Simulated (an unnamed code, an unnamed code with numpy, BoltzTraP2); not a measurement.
# How the level of theory moves the band edges of LiF (Griceite)

Which level of theory is worth its cost for the band edges of LiF (Griceite)?

Program: the unnamed code. Level of theory: DFT LDA, scalar-relativistic, plane waves, PAW, in the first sound run; inputs show where later runs differ. Results are calculated unless marked as measured.

Report form: the programs' logs are mostly left out.

## 1. Set-up

It takes space group Fm-3m (No. 225, cubic). Conventional cell: a = 4.028 Å, b = 4.028 Å, c = 4.028 Å, α = 90.00°, β = 90.00°, γ = 90.00°. Li has 6 F at 2.01 Å nearest. Nearest to F lie 6 Li at 2.01 Å. Farther neighbours and most contacts between anions are not listed.

## 2. Run at the given cell

The cell keeps its given size, so that the results do not carry the functional's error in volume. Symmetry or small forces leave the ions in place.

Contents of input.yaml:

```yaml
crystal:
  lattice:
    - [0.0, 2.014, 2.014]
    - [2.014, 0.0, 2.014]
    - [2.014, 2.014, 0.0]
  atoms:
    - { symbol: Li, position: [0.0, 0.0, 0.0] }
    - { symbol: F, position: [0.5, 0.5, 0.5] }
kpoints:
  mp_grid: { grid: [10, 10, 10] }
hamiltonian:
  xc: lda
scf:
  occupations: { method: gaussian, width: 0.02 }
output:
  forces: true
  stress: true
  eigenvalues: true
  populations: true
```

Started as:

```
$ dft run input.yaml --threads 4 --pin off --max-ram 9216MiB --backend cpu --events-out ev --progress --plain --runs-dir out
```

The job ended after 0.29 s (4 threads of Arm Neoverse V2, shared host; peak memory 0.25 GiB; 0.7 s of CPU time).

This step gave:

```yaml
free_energy: -998.6663 eV
pressure: -6.459 GPa
energy_per_atom: -499.3332 eV
volume_per_atom: 8.169 Å³
vbm_k: 0, 0, 0
cbm_k: 0, 0, 0
gap_on_the_ground_state_mesh: 8.843 eV
direct_gap_on_the_ground_state_mesh: 8.843 eV
```

At this level the gap is 8.84 eV on the k-mesh of the self-consistent run, which can miss the band edges.

## 3. Curvature at the band edges

Central differences along 13 directions give the curvature at each extremum. Two step lengths are used, which the caption names.

input.yaml, the sections that differ from step 2:

```yaml
scf:
  occupations: { method: gaussian, width: 0.01 }
  n_extra_bands: 8
output:
  eigenvalues: true
  eigenstates:
    kpoints:
      - [0.0, 0.0, 0.0]
      - [0.0, 0.002564304, 0.002564304]
      - [0.002564304, 0.0, 0.002564304]
      - [0.002564304, 0.002564304, 0.0]
      - [0.001813237, 0.001813237, 0.003626474]
      - [-0.001813237, 0.001813237, 0.0]
      - [0.001813237, 0.003626474, 0.001813237]
      - [-0.001813237, 0.0, 0.001813237]
      [... 98 more points cut here ...]
checkpoint:
  read: start.run
  write: ck
  compress: false
  write_wavefunctions: false
  write_every: 100000
# crystal, kpoints, hamiltonian: as in step 2
```

It took 0.42 s on 4 threads; peak memory 0.24 GiB.

This step gave:

```
gap                             : 8.841 eV
least direct gap at the extrema : 8.843 eV
```

Principal masses from central differences at 0.008 and 0.03 1/Å; none where several bands meet, where no mass tensor could be fitted or where the gap at the point is too small for a parabola. Band extrema:

| band | point | k1 | k2 | k3 | valleys in the zone | degeneracy | E - E_VBM (eV) | direct gap there (eV) | m1 (m_e) | m2 (m_e) | m3 (m_e) | DOS mass of one valley (m_e) | conductivity mass (m_e) | non-parabolicity (1/eV) |
| --- | --- | --- | --- | --- | --- | --- | --- | --- | --- | --- | --- | --- | --- | --- |
| conduction | Γ | 0 | 0 | 0 | 1 | 1 | 8.841 | 8.843 | 0.9 | 0.9 | 0.9 | 0.9 | 0.9 | - |
| valence | Γ-K 0.19 | 0 | 0.0705 | -0.0705 | 12 | 1 | 0 | 9.221 | - | - | - | - | - | - |

The refined gap is 8.841 eV, within a few meV of the value on the ground-state mesh.

## 4. Self-consistent run, PBE

This step: DFT PBE, scalar-relativistic, plane waves, PAW (unnamed code).

input.yaml, the sections that differ from step 3:

```yaml
hamiltonian:
  xc: pbe
scf:
  occupations: { method: gaussian, width: 0.01 }
output:
  forces: true
  stress: true
  eigenvalues: true
  populations: true
# crystal, kpoints: as in step 3
# checkpoint: removed
```

The job ended after 0.32 s (4 threads; peak memory 0.25 GiB; 0.81 s of CPU time).

This step gave:

* free energy: -1016.1676 eV
* pressure: 2.120 GPa
* energy per atom: -508.0838 eV
* gap on the ground-state mesh: 9.089 eV
* direct gap on the ground-state mesh: 9.089 eV

Against step 2 (now PBE and smearing width 0.01 eV), the gap on the ground-state mesh goes from 8.84 to 9.09 eV.

## 5. Effective masses, PBE

The geometry of step 3 again, with the functional changed.

input.yaml, the sections that differ from step 4:

```yaml
scf:
  occupations: { method: gaussian, width: 0.01 }
  n_extra_bands: 8
output:
  eigenvalues: true
  eigenstates:
    kpoints:
      - [0.0, 0.0, 0.0]
      - [0.0, 0.002564304, 0.002564304]
      - [0.002564304, 0.0, 0.002564304]
      - [0.002564304, 0.002564304, 0.0]
      - [0.001813237, 0.001813237, 0.003626474]
      - [-0.001813237, 0.001813237, 0.0]
      - [0.001813237, 0.003626474, 0.001813237]
      - [-0.001813237, 0.0, 0.001813237]
      [... 98 more points cut here ...]
checkpoint:
  read: start.run
  write: ck
  compress: false
  write_wavefunctions: false
  write_every: 100000
# crystal, kpoints, hamiltonian: as in step 4
```

Total energies of two functionals don't compare.

Run time: 0.42 s. Hardware: 4 threads; peak memory 0.24 GiB.

This step gave:

- gap: 9.088 eV
- least direct gap at the extrema: 9.089 eV

Principal masses from central differences at 0.008 and 0.03 1/Å; none where several bands meet, where no mass tensor could be fitted or where the gap at the point is too small for a parabola. Band extrema:

| band | point | k1 | k2 | k3 | valleys in the zone | degeneracy | E - E_VBM (eV) | direct gap there (eV) | m1 (m_e) | m2 (m_e) | m3 (m_e) | DOS mass of one valley (m_e) | conductivity mass (m_e) | non-parabolicity (1/eV) |
| --- | --- | --- | --- | --- | --- | --- | --- | --- | --- | --- | --- | --- | --- | --- |
| conduction | Γ | 0 | 0 | 0 | 1 | 1 | 9.088 | 9.089 | 0.881 | 0.881 | 0.881 | 0.881 | 0.881 | - |
| valence | Γ-K 0.13 | 0 | 0.0505 | -0.0505 | 12 | 1 | 0 | 9.294 | - | - | - | - | - | - |

The gap goes from 8.84 eV at the first level to 9.09 eV.

## 6. Self-consistent run, PBEsol

The same cell under PBEsol, so that only the level of theory changes.

This step: DFT PBEsol, scalar-relativistic, plane waves, PAW (unnamed code).

input.yaml, the sections that differ from step 5:

```yaml
hamiltonian:
  xc: pbesol
scf:
  occupations: { method: gaussian, width: 0.01 }
output:
  forces: true
  stress: true
  eigenvalues: true
  populations: true
# crystal, kpoints: as in step 5
# checkpoint: removed
```

Wall time 0.31 s (4 threads); peak memory 0.25 GiB.

This step gave:

| Property | Result |
| --- | --- |
| free energy | -1006.5559 eV |
| pressure | -1.058 GPa |
| energy per atom | -503.2779 eV |
| gap on the ground-state mesh | 8.917 eV |
| direct gap on the ground-state mesh | 8.917 eV |

Against step 4 (now PBEsol), the gap on the ground-state mesh goes from 9.09 to 8.92 eV.

## 7. Effective masses, PBEsol

Against step 5, at the same geometry, the functional changes.

input.yaml, the sections that differ from step 6:

```yaml
scf:
  occupations: { method: gaussian, width: 0.01 }
  n_extra_bands: 8
output:
  eigenvalues: true
  eigenstates:
    kpoints:
      - [0.0, 0.0, 0.0]
      - [0.0, 0.002564304, 0.002564304]
      - [0.002564304, 0.0, 0.002564304]
      - [0.002564304, 0.002564304, 0.0]
      - [0.001813237, 0.001813237, 0.003626474]
      - [-0.001813237, 0.001813237, 0.0]
      - [0.001813237, 0.003626474, 0.001813237]
      - [-0.001813237, 0.0, 0.001813237]
      [... 98 more points cut here ...]
checkpoint:
  read: start.run
  write: ck
  compress: false
  write_wavefunctions: false
  write_every: 100000
# crystal, kpoints, hamiltonian: as in step 6
```

Run time: 0.43 s. Hardware: 4 threads; peak memory 0.24 GiB.

This step gave:

* gap: 8.916 eV
* least direct gap at the extrema: 8.917 eV

Principal masses from central differences at 0.008 and 0.03 1/Å; none where several bands meet, where no mass tensor could be fitted or where the gap at the point is too small for a parabola. Band extrema:

| band | point | k1 | k2 | k3 | valleys in the zone | degeneracy | E - E_VBM (eV) | direct gap there (eV) | m1 (m_e) | m2 (m_e) | m3 (m_e) | DOS mass of one valley (m_e) | conductivity mass (m_e) | non-parabolicity (1/eV) |
| --- | --- | --- | --- | --- | --- | --- | --- | --- | --- | --- | --- | --- | --- | --- |
| conduction | Γ | 0 | 0 | 0 | 1 | 1 | 8.916 | 8.917 | 0.876 | 0.876 | 0.876 | 0.876 | 0.876 | - |
| valence | Γ-K 0.14 | 0 | 0.0508 | -0.0508 | 12 | 1 | 0 | 9.125 | - | - | - | - | - | - |

The gap goes from 8.84 eV at the first level to 8.92 eV.

## 8. Ground state, r2SCAN

The same cell under r2SCAN, with the cutoff that its files recommend.

This step: DFT r2SCAN, scalar-relativistic, plane waves, PAW (unnamed code).

input.yaml, the sections that differ from step 7:

```yaml
hamiltonian:
  xc: r2scan
scf:
  occupations: { method: gaussian, width: 0.01 }
output:
  forces: true
  stress: true
  eigenvalues: true
  populations: true
# crystal, kpoints: as in step 7
# checkpoint: removed
```

Elapsed: 0.57 s, on 4 threads; peak memory 0.32 GiB; 1.7 s of CPU time.

Numbers from this step:

```yaml
free_energy: -1018.3288 eV
pressure: -2.062 GPa
energy_per_atom: -509.1644 eV
gap_on_the_ground_state_mesh: 10.06 eV
direct_gap_on_the_ground_state_mesh: 10.06 eV
```

Against step 6 (now r2SCAN and cutoff 500 eV), the gap on the ground-state mesh goes from 8.92 to 10.1 eV and the pressure goes from -1.06 GPa to -2.06 GPa. The first move goes the expected way: in the generalised Kohn-Sham scheme the meta-GGA's τ-dependent potential widens gaps.

## 9. Curvature at the band edges, r2SCAN

The geometry of step 7 again, with the functional and the cutoff changed.

input.yaml, the sections that differ from step 8:

```yaml
scf:
  occupations: { method: gaussian, width: 0.01 }
  n_extra_bands: 8
output:
  eigenvalues: true
  eigenstates:
    kpoints:
      - [0.0, 0.0, 0.0]
      - [0.0, 0.002564304, 0.002564304]
      - [0.002564304, 0.0, 0.002564304]
      - [0.002564304, 0.002564304, 0.0]
      - [0.001813237, 0.001813237, 0.003626474]
      - [-0.001813237, 0.001813237, 0.0]
      - [0.001813237, 0.003626474, 0.001813237]
      - [-0.001813237, 0.0, 0.001813237]
      [... 98 more points cut here ...]
checkpoint:
  read: start.run
  write: ck
  compress: false
  write_wavefunctions: false
  write_every: 100000
# crystal, kpoints, hamiltonian: as in step 8
```

The cutoff isn't typed and follows the default for these files.

It took 0.75 s on 4 threads; peak memory 0.29 GiB.

This step gave:

* gap: 10.06 eV
* least direct gap at the extrema: 10.06 eV

Principal masses from central differences at 0.008 and 0.03 1/Å; none where several bands meet, where no mass tensor could be fitted or where the gap at the point is too small for a parabola. Band extrema:

| band | point | k1 | k2 | k3 | valleys in the zone | degeneracy | E - E_VBM (eV) | direct gap there (eV) | m1 (m_e) | m2 (m_e) | m3 (m_e) | DOS mass of one valley (m_e) | conductivity mass (m_e) | non-parabolicity (1/eV) |
| --- | --- | --- | --- | --- | --- | --- | --- | --- | --- | --- | --- | --- | --- | --- |
| conduction | Γ | 0 | 0 | 0 | 1 | 1 | 10.06 | 10.06 | 0.864 | 0.864 | 0.864 | 0.864 | 0.864 | - |
| valence | Γ-K 0.12 | 0 | 0.0437 | -0.0437 | 12 | 1 | 0 | 10.22 | - | - | - | - | - | - |

The gap goes from 8.84 eV at the first level to 10.06 eV.

## 10. The levels side by side

This step: a comparison of the levels above (unnamed code with numpy post-processing).

Conductivity masses. Electrons: from the curvature at the edge. Holes: thermal values at 300 K, over all valleys and branches. CPU times add up the ground-state, band and mass runs of each level on shared hosts; where the first level's ground state is a relaxation, they do not compare like with like.

| level | gap (eV) | VBM | CBM | electron conductivity mass (mₑ) | hole conductivity mass (mₑ) | CPU (s) |
| --- | --- | --- | --- | --- | --- | --- |
| LDA, PAW | 8.841 | Γ–K at 0.19 | Γ | 0.9 | 3.28 | 6 |
| PBE, PAW | 9.088 | Γ–K at 0.13 | Γ | 0.881 | 3.43 | 6 |
| PBEsol, PAW | 8.916 | Γ–K at 0.14 | Γ | 0.876 | 3.36 | 6 |
| r2SCAN, PAW | 10.059 | Γ–K at 0.12 | Γ | 0.864 | 3.42 | 11 |

## 11. Summary of results

| Quantity | Value |
| --- | --- |
| LDA, PAW | gap 8.84 eV, Γ–K at 0.19 to Γ, electron conductivity mass 0.9 mₑ |
| PBE, PAW | gap 9.09 eV, Γ–K at 0.13 to Γ, electron conductivity mass 0.881 mₑ |
| PBEsol, PAW | gap 8.92 eV, Γ–K at 0.14 to Γ, electron conductivity mass 0.876 mₑ |
| r2SCAN, PAW | gap 10.06 eV, Γ–K at 0.12 to Γ, electron conductivity mass 0.864 mₑ |

The electron mass moves less than the gap (0.86 to 0.9 mₑ), so the choice among these levels matters little for it. At the common cell the levels leave pressures from -6.5 to 2.1 GPa; each relaxed on its own would give another gap. Every level here is semilocal, and such functionals tend to give gaps that are too small, so their spread is no measure of the error. All levels share one cell, so the differences come from the level of theory, with the cutoffs and files that go with it.

[Launcher and loader lines and one remark on files are left out of these logs.]

[Logs are printed without paths, hosts, clocks, repeated set-up lines and the standing remarks that a program may print on its own settings, such as how far it seeks lower states.]

[Hosts, paths, dates, database ids (printed as entryN), source tags and the programs' standing remarks are cut or masked in the printed files.]
